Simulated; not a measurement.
# Monolayer T-MgI2: surface electronic structure, part 2 of 3

How far below the vacuum do the levels of monolayer T-MgI2 lie, and where along the normal do they sit?

DFT, PBEsol, plane-wave PAW, default files, scalar-relativistic (the session's first sound run).

So far, ionisation potential, upper face (eV): step 3 (relaxing the atoms) 6.42.

## (4) Bands by layer (continued)

A(k,E), total over k along the path and E. Zero: valence-band maximum.

Values in eV⁻¹, 12 rows by 16 columns, each cell a mean:
```
1.33 1.02 1.31 2.19 2.64 2.39 2.15 2.26 2.15 1.68 1.24 1.14 1.18 1.72 1.73 1.46
0.46 0.66 0.86 0.95 1.07 1.25 0.99 1.09 1.52 1.19 0.78 0.90 1.01 0.37 0.22 0.43
0.48 0.33 0.16 0.10 0.11 0.53 0.93 0.82 0.22 0.37 0.87 0.86 0.81 0.86 0.77 0.52
0.03 0.03 0.03 0.04 0.04 0.05 0.07 0.06 0.04 0.04 0.06 0.10 0.15 0.08 0.04 0.03
0.02 0.03 0.03 0.03 0.04 0.05 0.06 0.05 0.04 0.04 0.04 0.04 0.04 0.03 0.03 0.02
0.04 0.05 0.06 0.07 0.10 0.15 0.21 0.18 0.13 0.09 0.08 0.07 0.06 0.06 0.05 0.04
0.71 0.85 0.98 1.62 2.46 3.33 3.87 3.70 2.83 1.97 1.69 1.50 1.37 1.22 0.82 0.70
1.34 1.79 1.92 1.85 1.87 1.13 0.53 0.74 1.60 1.82 1.86 2.04 2.22 2.25 1.89 1.36
2.46 1.87 1.70 1.30 0.43 0.19 0.15 0.16 0.27 0.97 1.03 0.60 0.33 0.51 1.62 2.44
1.02 1.01 0.92 0.76 0.73 0.79 0.83 0.81 0.76 0.74 0.92 1.33 1.57 1.49 1.18 1.02
0.06 0.06 0.05 0.04 0.03 0.03 0.03 0.03 0.03 0.03 0.05 0.08 0.11 0.10 0.07 0.06
0.02 0.02 0.02 0.02 0.02 0.01 0.01 0.01 0.01 0.02 0.02 0.02 0.02 0.02 0.02 0.02
```
Columns: k along the path (Å⁻¹) from 0 to 2.39; rows upwards: E (eV) from -5.89 to 6.53.

A(k,E), top over k along the path and E. Zero: valence-band maximum.

Ten even steps from '_' (0.00 eV⁻¹) to '@' (1.48 eV⁻¹), each cell a mean:
```
==--::::::==++++====++++++++++++++==::::..__........==++====
______....::::==++==::......::--::::------------====..______
____________........::::....::::::......::::::::..__________
::::::::::....__..::::..::..::::::::..________________..::::
______________________::::::..________..::..____..::..______
____________________________________________......__________
____________________________________________________________
____________________________________________________________
____________________________________________________________
____________________________________________________________
____________________________________________________________
______________..::==++%%@@%%**==----::....__________________
==--------==##%%%%%%@@%%##%%@@@@##**++++**********++========
::----==****--::====::..__..::--======--======++==--------::
::------::::--==::______________::::::------::::::==++----::
++==--------::..__________________..::::____________..--==++
--------::::::::::::..........::::::::::----::::::----------
::::::::..______________..____________..::::::::::::::::::::
____________________________________________________________
____________________________________________________________
____________________________________________________________
____________________________________________________________
```
Columns: k along the path (Å⁻¹) from 0 to 2.39; rows upwards: E (eV) from -5.89 to 6.53.

A(k,E), middle over k along the path and E. Zero: valence-band maximum.

Ten even steps from '0' (0.00 eV⁻¹) to '9' (0.78 eV⁻¹), each cell a mean:
```
975435674344344444321111127999
001233346521011323344455662000
000001232122112221122222100000
556555322321212334410000001455
100000000002321000144311254211
000000000000000000000234300000
000000000000000000000000000000
000000000000000000000000000000
000000000000000000000000000000
000000000000000000000000000000
000000000000000000000000000000
000000000112321110000000000000
322222333344444443333333332233
222222112310001222222344421122
011123331000000012122222244210
444333210000000001220000001344
332233445444344455433222222333
223221000112221100013332333322
000000000000000000000000000000
000000000000000000000000000000
000000000000000000000000000000
000000000000000000000000000000
```
Columns: k along the path (Å⁻¹) from 0 to 2.39; rows upwards: E (eV) from -5.89 to 6.53.

Peaks of A(k,E) at the labelled points: for each region the eleven nearest the zero at most, each over 6 % of that point's highest, and the highest may be left out; weight and spread sum the levels within three half widths or 0.3 eV, so near peaks share levels. Peaks of the spectral function, the first 40 of 68 rows:

| point | weight on | E (eV) | A (1/eV) | weight near the peak | rms spread of levels (eV) |
| --- | --- | --- | --- | --- | --- |
| K | total | -3.19 | 3.33 | 1 | 0 |
| K | total | -2.51 | 6.549 | 2 | 0 |
| K | total | -1.99 | 3.448 | 1 | 0 |
| K | total | -0.79 | 6.36 | 2 | 0 |
| K | total | 4.49 | 3.204 | 1 | 0 |
| K | total | 6.47 | 6.376 | 2 | 0 |
| K | top | -3.19 | 0.898 | 0.268 | 0 |
| K | top | -2.51 | 1.906 | 0.58 | 0 |
| K | top | -1.99 | 1.239 | 0.366 | 0 |
| K | top | -0.79 | 2.039 | 0.641 | 0 |
| K | top | 4.49 | 0.784 | 0.245 | 0 |
| K | top | 6.47 | 1.689 | 0.53 | 0 |
| K | middle | -3.19 | 0.558 | 0.168 | 0 |
| K | middle | -2.51 | 1.113 | 0.345 | 0 |
| K | middle | -1.99 | 0.158 | 0.035 | 0 |
| K | middle | -0.79 | 0.805 | 0.253 | 0 |
| K | middle | 4.49 | 1.123 | 0.351 | 0 |
| K | middle | 6.47 | 1.912 | 0.6 | 0 |
| Γ | total | -3.07 | 3.195 | 1 | 0 |
| Γ | total | -0.67 | 3.758 | 1 | 0 |
| Γ | total | -0.29 | 7.245 | 4 | 0.146 |
| Γ | total | -0.01 | 7.117 | 4 | 0.146 |
| Γ | total | 4.07 | 3.274 | 1 | 0 |
| Γ | total | 4.83 | 3.283 | 1 | 0 |
| Γ | total | 6.11 | 5.426 | 2 | 0.048 |
| Γ | top | -3.07 | 0.808 | 0.252 | 0 |
| Γ | top | -0.67 | 1.158 | 0.302 | 0 |
| Γ | top | -0.29 | 2.453 | 1.39 | 0.146 |
| Γ | top | -0.01 | 2.525 | 1.39 | 0.146 |
| Γ | top | 4.07 | 0.882 | 0.269 | 0 |
| Γ | top | 4.83 | 0.894 | 0.273 | 0 |
| Γ | top | 6.13 | 1.596 | 0.588 | 0.047 |
| Γ | middle | -3.07 | 0.971 | 0.305 | 0 |
| Γ | middle | -0.67 | 0.417 | 0.117 | 0 |
| Γ | middle | -0.29 | 0.579 | 0.274 | 0.144 |
| Γ | middle | -0.01 | 0.421 | 0.274 | 0.144 |
| Γ | middle | 4.07 | 0.535 | 0.164 | 0 |
| Γ | middle | 4.83 | 0.459 | 0.14 | 0 |
| Γ | middle | 6.13 | 0.246 | 0.069 | 0.047 |
| M | total | -3.59 | 3.277 | 1 | 0 |

The DOS has structure finer than the step of the table below, so its rows give means over 1 eV, whole bins alone (the curve runs from -13.8 to 7.34 eV). Peaks (eV: height): total -11.2: 8.61, -0.6: 8.67, 6.0: 7.28, 7.2: 9.21; I 5p -3.0: 3.23, -1.9: 3.36, -1.5: 5.17, -0.6: 8.55; I 5s -11.2: 8.50; Mg 3s -3.3: 0.782, 3.6: 0.432, 4.3: 1.71, 4.8: 1.13; Mg 3p* 5.4: 3.57, 6.0: 6.85, 6.7: 5.73, 7.2: 8.98.

* holds the states left over by the projection beside any projected weight of its own. Table of DOS by E, zero at the valence-band maximum; means over each step; values in states/eV/cell:

| E (eV) | total | I 5p | I 5s | Mg 3s | Mg 3p* |
| --- | --- | --- | --- | --- | --- |
| -13 | 0 | 0 | 0 | 0 | 0 |
| -12 | 0.847 | 0.00882 | 0.733 | 0.104 | 5.5e-4 |
| -11 | 3.15 | 0.0171 | 3.09 | 0.0443 | 0.00509 |
| -10 | 0 | 0 | 0 | 0 | 0 |
| -9 | 0 | 0 | 0 | 0 | 0 |
| -8 | 0 | 0 | 0 | 0 | 0 |
| -7 | 0 | 0 | 0 | 0 | 0 |
| -6 | 0 | 0 | 0 | 0 | 0 |
| -5 | 0 | 0 | 0 | 0 | 0 |
| -4 | 0.170 | 0.125 | 0.00208 | 0.0418 | 0.00113 |
| -3 | 3.01 | 2.47 | 0.0836 | 0.411 | 0.0460 |
| -2 | 2.11 | 2.02 | 0.00431 | 0.0165 | 0.0669 |
| -1 | 4.99 | 4.87 | 0.00875 | 0.0166 | 0.0931 |
| 0 | 1.72 | 1.70 | 2.2e-4 | 2.5e-4 | 0.0186 |
| 1 | 0 | 0 | 0 | 0 | 0 |
| 2 | 0 | 0 | 0 | 0 | 0 |
| 3 | 0.0183 | 0.00383 | 2.1e-4 | 0.0107 | 0.00354 |
| 4 | 1.21 | 0.282 | 0.0214 | 0.632 | 0.277 |
| 5 | 1.43 | 0.200 | 0.0379 | 0.404 | 0.789 |
| 6 | 3.56 | 0.0921 | 0.00806 | 0.0981 | 3.36 |

This run's widths, added to any smearing of the DOS itself: Gaussian 0.15 eV, Lorentzian 0.05 eV. Intensity against binding energy, zero at the valence-band maximum; values in % of the maximum within 13 eV:

| binding energy (eV) | 21.2 eV | 100 eV | 1486.7 eV | 8047.8 eV | 9251.7 eV |
| --- | --- | --- | --- | --- | --- |
| -1.0 | 0.318 | 0.0625 | 0.239 | 0.127 | 0.116 |
| -0.5 | 0.736 | 0.138 | 0.547 | 0.290 | 0.264 |
| 0.0 | 17.2 | 3.04 | 12.7 | 6.67 | 6.06 |
| 0.5 | 88.8 | 15.8 | 65.5 | 34.6 | 31.4 |
| 1.0 | 50.1 | 9.16 | 37.0 | 19.5 | 17.7 |
| 1.5 | 52.6 | 9.84 | 38.9 | 20.6 | 18.7 |
| 2.0 | 28.6 | 5.47 | 21.2 | 11.2 | 10.1 |
| 2.5 | 26.8 | 5.19 | 20.0 | 10.6 | 9.67 |
| 3.0 | 36.7 | 13.3 | 30.3 | 16.7 | 15.4 |
| 3.5 | 13.9 | 5.56 | 11.3 | 5.89 | 5.37 |
| 4.0 | 0.563 | 0.194 | 0.453 | 0.244 | 0.223 |
| 4.5 | 0.227 | 0.0749 | 0.186 | 0.103 | 0.0951 |
| 5.0 | 0.138 | 0.0483 | 0.118 | 0.0676 | 0.0626 |
| 5.5 | 0.0957 | 0.0377 | 0.0865 | 0.0519 | 0.0484 |
| 6.0 | 0.0712 | 0.0334 | 0.0699 | 0.0443 | 0.0417 |
| 6.5 | 0.0555 | 0.0326 | 0.0611 | 0.0412 | 0.0392 |
| 7.0 | 0.0446 | 0.0344 | 0.0574 | 0.0413 | 0.0397 |
| 7.5 | 0.0367 | 0.0390 | 0.0579 | 0.0447 | 0.0434 |
| 8.0 | 0.0308 | 0.0475 | 0.0633 | 0.0521 | 0.0510 |
| 8.5 | 0.0263 | 0.0622 | 0.0755 | 0.0660 | 0.0650 |
| 9.0 | 0.0227 | 0.0890 | 0.100 | 0.0919 | 0.0911 |
| 9.5 | 0.0198 | 0.144 | 0.153 | 0.145 | 0.145 |
| 10.0 | 0.0174 | 0.281 | 0.289 | 0.282 | 0.281 |
| 10.5 | - | 0.865 | 0.869 | 0.862 | 0.862 |
| 11.0 | - | 45.4 | 45.4 | 45.4 | 45.4 |
| 11.5 | - | 42.5 | 41.8 | 41.4 | 41.4 |
| 12.0 | - | 7.78 | 7.28 | 7.09 | 7.08 |
| 12.5 | - | 0.388 | 0.383 | 0.376 | 0.375 |
| 13.0 | - | 0.169 | 0.171 | 0.166 | 0.166 |
| 13.5 | - | 0.0973 | 0.100 | 0.0966 | 0.0962 |

Maxima picked by a test of local sharpness, so broad peaks and shoulders can be missing; peaks within 0.45 eV of a curve's cut are left out. Valence peaks, by row:

| photon energy (eV) | binding energy (eV) | height (% of the maximum within 13 eV) | main shell | its share (%) |
| --- | --- | --- | --- | --- |
| 21.2 | 2.886 | 39.66 | I 5p | 99.07 |
| 21.2 | 2.736 | 40.91 | I 5p | 99.75 |
| 21.2 | 1.836 | 39.43 | I 5p | 99.88 |
| 21.2 | 1.436 | 59.02 | I 5p | 99.95 |
| 21.2 | 0.5856 | 100 | I 5p | 99.98 |
| 100 | 11.19 | 100 | I 5s | 99.34 |
| 100 | 3.236 | 11.86 | Mg 3s | 48.83 |
| 100 | 2.986 | 13.69 | I 5p | 47.39 |
| 100 | 1.836 | 7.657 | I 5p | 88.91 |
| 100 | 1.436 | 11.06 | I 5p | 92.19 |
| 100 | 0.5856 | 17.84 | I 5p | 96.88 |
| 1487 | 11.19 | 100 | I 5s | 99.48 |
| 1487 | 2.936 | 32.43 | I 5p | 88.81 |
| 1487 | 2.736 | 31.04 | I 5p | 96.86 |
| 1487 | 1.836 | 29.2 | I 5p | 99.39 |
| 1487 | 1.436 | 43.73 | I 5p | 99.4 |
| 1487 | 0.5856 | 73.79 | I 5p | 99.84 |
| 8048 | 11.19 | 100 | I 5s | 99.76 |
| 8048 | 2.936 | 17.89 | I 5p | 84.87 |
| 8048 | 1.836 | 15.38 | I 5p | 99.43 |
| 8048 | 1.436 | 23.13 | I 5p | 99.09 |
| 8048 | 0.5856 | 38.93 | I 5p | 99.77 |
| 9252 | 11.19 | 100 | I 5s | 99.79 |
| 9252 | 2.936 | 16.45 | I 5p | 83.79 |
| 9252 | 1.836 | 13.97 | I 5p | 99.4 |
| 9252 | 1.436 | 21.01 | I 5p | 99.01 |
| 9252 | 0.5856 | 35.34 | I 5p | 99.75 |

From the valence-band maximum. Table of planar mean, electrostatic potential by z:

| z (Å) | planar mean, electrostatic potential (eV) |
| --- | --- |
| 0.0 | 6.41 |
| 0.5 | 6.41 |
| 1.0 | 6.41 |
| 1.5 | 6.41 |
| 2.0 | 6.41 |
| 2.5 | 6.41 |
| 3.0 | 6.41 |
| 3.5 | 6.41 |
| 4.0 | 6.41 |
| 4.5 | 6.41 |
| 5.0 | 6.39 |
| 5.5 | 6.30 |
| 6.0 | 5.89 |
| 6.5 | 4.06 |
| 7.0 | 0.205 |
| 7.5 | -0.00240 |
| 8.0 | -1.31 |
| 8.5 | -0.838 |
| 9.0 | -3.67 |
| 9.5 | -3.16 |
| 10.0 | -0.934 |
| 10.5 | -1.16 |
| 11.0 | -0.0224 |
| 11.5 | 0.428 |
| 12.0 | 4.42 |
| 12.5 | 5.98 |
| 13.0 | 6.32 |
| 13.5 | 6.39 |
| 14.0 | 6.41 |
| 14.5 | 6.41 |
| 15.0 | 6.41 |
| 15.5 | 6.41 |
| 16.0 | 6.41 |
| 16.5 | 6.41 |
| 17.0 | 6.41 |
| 17.5 | 6.41 |
| 18.0 | 6.41 |

The intensity, Mg L2,3 has structure finer than the step of the table below, so its rows give means over 0.5 eV, whole bins alone (the curve runs from -13.8 to 1.44 eV). Peaks (eV: height): -11.76: 29.6, -3.26: 99.2.

Shapes are the site's partial DOS without matrix elements, which overweights lines from ligand s bands. Table of intensity, Mg L2,3 by emission energy less the core level's binding energy, zero at the valence-band maximum; means over each step:

emission energy less the core level's binding energy (eV), intensity, Mg L2,3 (% of the unpolarised maximum) and a bar:
```
    -13.0        0.0 
    -12.5        0.1 
    -12.0       14.3 ######
    -11.5       22.7 ##########
    -11.0        3.8 ##
    -10.5        0.0 
    -10.0        0.0 
     -9.5        0.0 
     -9.0        0.0 
     -8.5        0.0 
     -8.0        0.0 
     -7.5        0.0 
     -7.0        0.0 
     -6.5        0.0 
     -6.0        0.0 
     -5.5        0.0 
     -5.0        0.0 
     -4.5        0.0 
     -4.0        1.2 #
     -3.5       51.1 ######################
     -3.0       69.5 ##############################
     -2.5        2.9 #
     -2.0        2.8 #
     -1.5        2.9 #
     -1.0        2.4 #
     -0.5        1.1 
      0.0        0.0
```

Sums over each group's atoms; left-over states aren't shared out by site. Site centres, by row:

| group | element | shell | occupied states | centre of occupied part (eV) | centre up to the window's top (eV) |
| --- | --- | --- | --- | --- | --- |
| layer 1 | I | 5s | 1.959 | -11.09 | -10.81 |
| layer 1 | I | 5p | 5.607 | -1.491 | -1.137 |
| layer 2 | Mg | 3s | 0.635 | -5.073 | 1.223 |
| layer 3 | I | 5s | 1.959 | -11.09 | -10.81 |
| layer 3 | I | 5p | 5.607 | -1.491 | -1.137 |

Shapes are the site's partial DOS without matrix elements, which overweights lines from ligand s bands. Emission peaks, by row:

| line | energy (eV) | height (%) |
| --- | --- | --- |
| Mg L2,3 | -11.79 | 30.05 |
| Mg L2,3 | -11.59 | 28.51 |
| Mg L2,3 | -3.286 | 100 |
| Mg L2,3 | -1.836 | 5.84 |

Recipe: projected DOS times atomic cross section and asymmetry factor (linear light, 0° from the polarisation), occupied states only, Fermi edge at 300 K, a Lorentzian width of 0.05 eV growing by 0 eV per eV of binding energy, and a resolution of 0.15 eV. Each atom is damped by exp[−depth/(λ cos θ)], θ = 0° from the normal, λ from the universal curve. Curves are cut 10 eV under the photon energy, above any shell that the free atom's threshold puts out of reach, or at the lower edge of the window: 10.1 eV at 21.2 eV, 13.8 eV at 100 eV, 13.8 eV at 1486.7 eV, 13.8 eV at 8047.8 eV and 13.8 eV at 9251.7 eV. A star in tables and legends marks shells that hold the states left over by the projection (1.4 % of the filled ones), a stand-in for orbitals that the files don't project on. Matrix elements of the solid and inelastic losses aren't modelled, nor non-dipole terms, which matter above 3 keV.

How the area divides among the shells (%):

| shell | 21.2 eV | 100 eV | 1486.7 eV | 8047.8 eV | 9251.7 eV |
| --- | --- | --- | --- | --- | --- |
| I 5s | 0.0 | 62.6 | 32.5 | 47.9 | 50.4 |
| I 5p | 99.7 | 30.1 | 66.5 | 51.6 | 49.2 |
| Mg 3s | 0.3 | 6.2 | 1.0 | 0.4 | 0.4 |

Cross sections used, in Mb an electron:

| shell | 21.2 eV | 100 eV | 1486.7 eV | 8047.8 eV | 9251.7 eV |
| --- | --- | --- | --- | --- | --- |
| I 5s | - | 0.046 | 9.6e-4 | 3.8e-5 | 2.8e-5 |
| I 5p | 1.9 | 0.024 | 7.5e-4 | 1.8e-5 | 1.2e-5 |
| Mg 3s | 0.12 | 0.029 | 1.8e-4 | 2.0e-6 | 1.4e-6 |

Regions along c: top from 10.5 to 14.9 Å, middle from 8.6 to 9.8 Å.

States with weight above 0.08 nearest the zero at K of the zone, within the window kept, -3.6 to 6.6 eV (levels that the program groups as degenerate share a row):

| E (eV) | weight, total | weight, top | weight, middle |
| --- | --- | --- | --- |
| -3.19 | 1.00 | 0.27 | 0.17 |
| -2.51 | 2.00 | 0.58 | 0.34 |
| -1.98 | 1.00 | 0.37 | 0.04 |
| -0.78 | 2.00 | 0.64 | 0.25 |
| 4.49 | 1.00 | 0.24 | 0.35 |
| 6.47 | 2.00 | 0.53 | 0.60 |

States with weight above 0.08 nearest the zero at Γ of the zone, within the window kept, -3.6 to 6.6 eV (levels that the program groups as degenerate share a row):

| E (eV) | weight, total | weight, top | weight, middle |
| --- | --- | --- | --- |
| -3.06 | 1.00 | 0.25 | 0.30 |
| -0.67 | 1.00 | 0.30 | 0.12 |
| -0.29 | 2.00 | 0.68 | 0.16 |
| 0.00 | 2.00 | 0.71 | 0.11 |
| 4.08 | 1.00 | 0.27 | 0.16 |
| 4.83 | 1.00 | 0.27 | 0.14 |
| 6.07 | 1.00 | 0.24 | 0.04 |
| 6.16 | 1.00 | 0.34 | 0.03 |

States with weight above 0.08 nearest the zero at M of the zone, within the window kept, -3.6 to 6.6 eV (levels that the program groups as degenerate share a row):

| E (eV) | weight, total | weight, top | weight, middle |
| --- | --- | --- | --- |
| -3.58 | 1.00 | 0.28 | 0.17 |
| -2.95 | 1.00 | 0.31 | 0.13 |
| -1.40 | 1.00 | 0.30 | 0.18 |
| -1.21 | 1.00 | 0.31 | 0.12 |
| -0.72 | 1.00 | 0.30 | 0.15 |
| -0.46 | 1.00 | 0.37 | 0.03 |
| 3.64 | 1.00 | 0.22 | 0.29 |
| 5.42 | 1.00 | 0.29 | 0.14 |
| 5.61 | 1.00 | 0.28 | 0.23 |
| 6.62 | 1.00 | 0.34 | 0.14 |

The largest force component on a free atom is 0.029 eV/Å, so the atoms are at rest for these settings too.

Cost of the run (SCF, states at listed k-points, fields at the nuclei and DOS, PBEsol, MgI2, 3 atoms, k-mesh 6×6×1, cutoff 420 eV): 3.9 s of wall time on 4 threads of Intel Xeon Platinum 8488C (Sapphire Rapids), shared host.

(Continued in part 3 of 3.)

[Logs are printed without paths, hosts, clocks, repeated set-up lines and the standing remarks that a program may print on its own settings, such as how far it seeks lower states.]

[Hosts, paths, dates, database ids (printed as entryN), source tags and the programs' standing remarks are cut or masked in the printed files.]

[Maps of the electrostatic potential energy from the program leave out the sawtooth potential of an applied field or a dipole correction, so their vacuum need not be flat; work functions include it.]
